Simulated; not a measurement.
# V_Li in LiMgVO4 (Cmcm), charge 0, part 2 of 2

How does the lattice of LiMgVO4 (Cmcm) respond to V_Li at charge 0, and which states lie at the filling edge? The model is a cell of 56 host atoms with 1 Li taken out.

Plane-wave PAW DFT, PBEsol; relaxation and single points of a defect supercell.

So far: The starting structure; Geometry, PBEsol.

### 3. Levels and charges at this geometry

Level of this step: plane-wave PAW DFT, PBEsol; single point of a neutral defect supercell on the structure relaxed with PBEsol.

Defect states can disperse in a cell of this size, so the energy is taken again at a 2×2×2 shifted mesh, on the relaxed structure. This run also reports how far each state near the gap is spread, and the spin density at the nuclei.

The sampling is now a 2×2×2 shifted mesh.

q0_M1.point/input.yaml

```yaml
crystal:
  checkpoint: "../q0_M1.relax.run"
  host: checkpoint
basis:
  ecutwfc: 420
  xc_grid: 2
hamiltonian:
  xc: pbesol
kpoints:
  mp_grid: { grid: [2, 2, 2], shift: [0.5, 0.5, 0.5] }
magnetization:
  spin_polarized: true
  initial_magnetization: 1
  spin_locking: { lock_magnetization: hard }
scf:
  occupations: { method: fermi_dirac, width: 0.01 }
  max_iter: 80
output:
  forces: true
  eigenvalues: true
  charged_corrections:
    epsilon: [3.63, 3.69, 3.6]
    static_epsilon: [12.15, 8.58, 7.38]
    defect_position: [0.543823, 0.706177, 0.293823]
  eigenstates: { localisation: true }
  populations: true
  efg: {}
checkpoint:
  read: "../q0_M1.relax.run"
  write: "../q0_M1.point.run"
  compress: false
  write_wavefunctions: false
  write_every: 100000
```

Command:

```sh
> dft run input.yaml --threads 4 --pin off --max-ram 7536MiB --backend cpu --events-out ev --progress --plain --runs-dir out
```

Numbers of over 12 decimals in the logs are rounded to 6 here.

What it wrote:

```text
[...]
crystal.checkpoint: the structure is that of <dir>, a `relax` run, at its step 9: its result, under pbesol at a charge of 0 e; 55 atoms read, 0 with a starting moment; crystal.structure_sha256 for this input is
[...]
Crystal: 55 atoms, lattice volume = 599.453 Å³
Basis set: ecut = 420 eV, 11639 PW (Γ), exchange–correlation on 144×120×144 points (8 copies of the dense FFT grid, shifted against one another)
Bands: 254, of which v1, the nominal top of the filled ones, is band 199 counted from 1 (198 counted from 0)
Symmetry: 1 space group operations
[...]
k-points: 4 of 8 (time reversal used)
[...]
Starting moments: Σ|m| = 1 μB on 55 of 55 sites; this step starts from the density that it was given
[...]
SCF iter   1: F=—  HF=-57803.263637 eV  |F-HF|=—  |Δ(HF+E_count)|=         —  Δρ=5.70e-3 (↑1.62e-4 ↓5.70e-3)  dr2=2.65e-1  dr2_m=4.50e-2  M=1.000 μB ∫|m|=1.295 μB  β_m=0.30  ethr=6.59e-5  ⟨swp⟩=4.6  Hψ=10539  notcnv=0
[...]
spin=Collinear: Kerker preconditioning applied to the charge; magnetization (m = ρ↑ − ρ↓) channel mixes plain (no charge-response kernel on spin).
SCF iter   2: F=—  HF=-57803.254248 eV  |F-HF|=—  |Δ(HF+E_count)|=   9.39e-3  Δρ=2.17e-3 (↑1.16e-3 ↓2.17e-3)  dr2=4.80e-2  dr2_m=4.59e-3  M=1.000 μB ∫|m|=1.265 μB  β_m=0.27  ethr=6.59e-5  ⟨swp⟩=2.0  Hψ=2464  notcnv=0
[...]
SCF iter  20: F=-57803.250179 eV  HF=-57803.250179 eV  |F-HF|=5.87e-9  |Δ(HF+E_count)|=  1.89e-10  Δρ=6.13e-7 (↑3.14e-7 ↓6.13e-7)  dr2=7.32e-9  dr2_m=2.49e-10  M=1.000 μB ∫|m|=1.259 μB  ethr=2.44e-12  ⟨swp⟩=2.0  Hψ=3629  notcnv=0
SCF 1 converged in 20 iterations: F = -57803.250179 eV  dr2 = 7.32e-9
[...]
SCF converged after 20 iterations
Stability checked in part: among states of this total moment the steps that led to this state did not find it unstable. No probe was made; neither looks for a lower state of another moment (fixed_total_moment; see scf.lower_state_search)
Magnetization: 1.0000 μB (199.0000 up, 198.0000 down)
Absolute magnetization: 1.2599 μB (∫|ρ↑−ρ↓|, with the PAW one-centre terms)
[...]
Per-site moments (μB) at R_I (Å): [(-0.000116466, 0.789736), (-0.000204166, 0.793581), (-0.000206214, 0.794872), [... 52 left out ...]
Free energy (F): -57803.250179 eV
[...]
Internal energy: -57803.243591 eV  (E = F + TS)
E sigma→0 (E₀):  -57803.246885 eV
Entropy (-TS):   -0.006587 eV (-0.120 meV/atom)
Fermi energy:    4.972576 (↑ 6.767459, ↓ 4.972576) eV
[...]
--- Forces (eV/Å), atoms counted from 1 ---
  atom   1  Li     0.00809843    -0.00862472     0.02131402
  atom   2  Li    -0.00240489     0.00431893    -0.01357414
  [... 14 atoms left out ...]
  atom  17  V      0.02081125    -0.02445021     0.18569688
  atom  18  V      0.01155493     0.01283240     0.21059126
  [... 3 atoms left out ...]
  atom  22  V     -0.16297278     0.24756534    -0.06140559
  [... 1 atom left out ...]
  atom  24  O     -0.00981350     0.08432906    -0.11406458
  [... 3 atoms left out ...]
  atom  28  O      0.02047153     0.03147038    -0.00050318
  [... 1 atom left out ...]
  atom  30  O      0.00322659    -0.03288611    -0.00885634
  [... 8 atoms left out ...]
  atom  39  O      0.01670467     0.06078997     0.06911090
  [... 10 atoms left out ...]
  atom  50  O     -0.01065733     0.00914541     0.00841598
  atom  51  O      0.13022619    -0.06340021    -0.00904212
  [... 2 atoms left out ...]
  atom  54  O     -0.01713869    -0.05718387    -0.08445118
  [... 1 atom left out ...]
  max |Σ_I F_I| component: 2.93e-5 eV/Å
--- PAW observables at the nuclei: V_zz in 10²¹ V/m², potentials from the cell's mean, atoms counted from 1 ---
  [... 32 lines on atoms farther from the defect left out ...]
  atom  17  V  V_zz =    +2.371110   η = 0.8194   by run symmetry: allowed
            electrostatic potential = -2686.563742 V   contact ρ = 65857.793753 e/Å³   contact ρ_s (e/Å³): all electrons -0.023189, valence -0.050449
  atom  18  V  V_zz =    -2.396107   η = 0.9620   by run symmetry: allowed
[...]
atom  22  V  V_zz =    -2.527508   η = 0.4511   by run symmetry: allowed
[...]
atom  24  O  V_zz =    +2.280357   η = 0.8617   by run symmetry: allowed
[...]
atom  28  O  V_zz =    +2.208151   η = 0.1354   by run symmetry: allowed
[...]
atom  30  O  V_zz =    -1.725749   η = 0.5892   by run symmetry: allowed
[...]
atom  39  O  V_zz =    -1.011777   η = 0.8110   by run symmetry: allowed
[...]
atom  50  O  V_zz =    +2.217635   η = 0.1150   by run symmetry: allowed
[...]
atom  51  O  V_zz =    -1.626183   η = 0.5815   by run symmetry: allowed
[...]
atom  54  O  V_zz =    -1.544096   η = 0.8540   by run symmetry: allowed
[...]
--- Band table (eV; the first three rows and the last of 8) ---
[...]
[... further k-points left out ...]
--- Löwdin populations: 55 sites ---
  site symbol       q [e]    m [muB]
     0     Li      2.2901    -0.0009
     1     Li      2.2907    -0.0007
  [... 14 atoms left out ...]
    16      V     11.7011    -0.0200
    17      V     11.7016    -0.0186
  [... 3 atoms left out ...]
    21      V     11.6744    -0.0380
  [... 1 atom left out ...]
    23      O      6.6492     0.0905
  [... 3 atoms left out ...]
    27      O      6.8883     0.0106
  [... 1 atom left out ...]
    29      O      6.8300     0.0990
  [... 8 atoms left out ...]
    38      O      6.7463     0.0415
  [... 10 atoms left out ...]
    49      O      6.8883     0.0105
    50      O      6.8266     0.0937
  [... 2 atoms left out ...]
    53      O      6.6461     0.0541
  [... 1 atom left out ...]
  spilling = 0.005331 (of n_electrons = 397.000000)
```

Wall time 2.6 min (4 threads of Arm Neoverse V1, shared host); peak memory 3.3 GiB; 9.6 min of CPU time.

The column dr2 measures how far the density is from self-consistency, as an energy; F and HF (Harris–Foulkes) agree once it is small.

Under PBEsol at a 2×2×2 shifted mesh the largest force component on this structure is 0.25 eV/Å, so it isn't at rest in these settings.

From eigenstates.tsv, first k-point; energies on the run's zero. The participation number counts the atoms that a state is spread over, of 55; bands count from 0.

| spin | band | energy (eV) | occupation | participation | largest share on | share |
| --- | --- | --- | --- | --- | --- | --- |
| down | 192 | 4.614 | 1.00 | 18.3 | O24 | 0.17 |
| down | 193 | 4.653 | 1.00 | 27.1 | O30 | 0.06 |
| down | 194 | 4.679 | 1.00 | 22.3 | O24 | 0.11 |
| down | 195 | 4.814 | 1.00 | 23.4 | O25 | 0.08 |
| down | 196 | 4.949 | 0.91 | 12.5 | O30 | 0.18 |
| down | 197 | 4.970 | 0.56 | 21.8 | O38 | 0.10 |
| down | 198 | 5.072 | 0.00 | 19.3 | O24 | 0.11 |
| down | 199 | 8.594 | 0.00 | 10.6 | V20 | 0.19 |
| down | 200 | 8.724 | 0.00 | 12.6 | V21 | 0.15 |
| down | 201 | 8.734 | 0.00 | 12.3 | V20 | 0.14 |
| down | 202 | 8.763 | 0.00 | 7.2 | V20 | 0.28 |
| up | 193 | 4.564 | 1.00 | 23.7 | O24 | 0.09 |
| up | 194 | 4.612 | 1.00 | 17.5 | O24 | 0.13 |
| up | 195 | 4.712 | 1.00 | 25.7 | O24 | 0.07 |
| up | 196 | 4.820 | 1.00 | 20.3 | O30 | 0.12 |
| up | 197 | 4.883 | 1.00 | 26.6 | O54 | 0.07 |
| up | 198 | 4.940 | 1.00 | 21.4 | O40 | 0.09 |
| up | 199 | 8.596 | 0.00 | 10.6 | V20 | 0.19 |
| up | 200 | 8.718 | 0.00 | 12.2 | V21 | 0.15 |
| up | 201 | 8.734 | 0.00 | 12.2 | V20 | 0.14 |
| up | 202 | 8.752 | 0.00 | 6.5 | V20 | 0.30 |
| up | 203 | 8.774 | 0.00 | 9.0 | V20 | 0.23 |

Löwdin populations of the atoms near the centre, and their excess over far atoms of the same element, which can also hold differences between inequivalent host sites (the log counts sites from 0):

| atom | distance from the centre (Å) | electrons | excess |
| --- | --- | --- | --- |
| O24 | 1.99 | 6.649 | -0.176 |
| O54 | 2.02 | 6.646 | -0.179 |
| O51 | 2.19 | 6.827 | 0.001 |
| O30 | 2.21 | 6.830 | 0.004 |
| V22 | 2.61 | 11.674 | -0.022 |
| O50 | 3.10 | 6.888 | 0.063 |
| O28 | 3.11 | 6.888 | 0.063 |
| V17 | 3.12 | 11.701 | 0.005 |

The largest moments in the atoms' spheres: O30 0.07, O51 0.07, O24 0.07, O27 0.06, O42 0.06, O41 0.05 μB.

Contact couplings A = (2/3) μ0 ge μB gN μN ρs / (2S h), for each element's most abundant magnetic isotope:

| atom | isotope | distance from the centre (Å) | contact spin density (e/Å³) | A (MHz) |
| --- | --- | --- | --- | --- |
| V22 | 51V | 2.61 | -0.0583 | -10.2 |
| V16 | 51V | 5.88 | 0.0261 | 4.6 |
| V17 | 51V | 3.12 | -0.0232 | -4.0 |
| V18 | 51V | 3.13 | -0.0218 | -3.8 |
| O51 | 17O | 2.19 | 0.0379 | -3.4 |
| O30 | 17O | 2.21 | 0.0376 | -3.4 |
| V21 | 51V | 5.93 | -0.0135 | -2.4 |
| O27 | 17O | 4.61 | 0.0255 | -2.3 |
| O24 | 17O | 1.99 | 0.0245 | -2.2 |
| O42 | 17O | 3.20 | 0.0236 | -2.1 |

From the caveats of place-levels on the PBEsol run of this state at a 2×2×2 shifted mesh, each cut to its opening words:

- charge 0 (1 μB): its displacements don't fall off away from the defect: farther atoms stand 0.041 Å off the host's places

### 4. Outcome

| Quantity | Value |
| --- | --- |
| charge | 0 |
| total moment | 1.00 μB, locked in the input |
| energy gained in the first finished relaxation of this state as set up | 1.51 eV, from the randomly displaced start |
| largest displacement from the ideal sites | 0.13 Å |
| atoms nearest to the centre | O 1.99, O 2.02, O 2.19, O 2.21, V 2.61, O 3.10, O 3.11, V 3.12, V 3.13 Å |
| states at the filling edge | filled in part |
| largest moment in an atom's sphere | 0.07 μB on O30; 2 others come within a tenth of that |

What this shows: At charge 0 the cell relaxes by 1.51 eV from its start (a figure that depends in part on that start) in its first finished relaxation; after the last one (PBEsol) atoms stand up to 0.13 Å from the ideal sites. place-levels (PBEsol) holds charge 0 at 1 μB, and puts (+1/0) at 0.00 eV (with band filling) and (0/−1) at 0.05 eV above the valence top, with a gap of 3.41 eV. The energy fell by 1.514 eV from the randomly displaced start; against the sites as typed, O30 ends farthest off, by 0.13 Å, once the mean shift is taken out. Under PBEsol at a 2×2×2 shifted mesh, some levels at the filling edge are filled in part, under a smearing of 0.01 eV. Under PBEsol the spin or a carrier reads as spread out; as far as it is, those hyperfine couplings shrink as the cell grows and aren't those of a centre alone. What this leaves open: the images are only 8.4 Å apart; PBEsol makes the gap too small and tends to spread out bound carriers; force components of up to 0.25 eV/Å remain in a run at the final settings.

[Logs are printed without paths, hosts, clocks, repeated set-up lines and the standing remarks that a program may print on its own settings, such as how far it seeks lower states.]

[Hosts, paths, dates, database ids (printed as entryN), source tags and the programs' standing remarks are cut or masked in the printed files.]

[A defect's name tells the site on which it was built; relaxed atoms can leave that site.]

[For some hosts the program warned that the k-mesh of the response run may be too coarse for force constants and the static dielectric constant; such warnings are not shown here.]
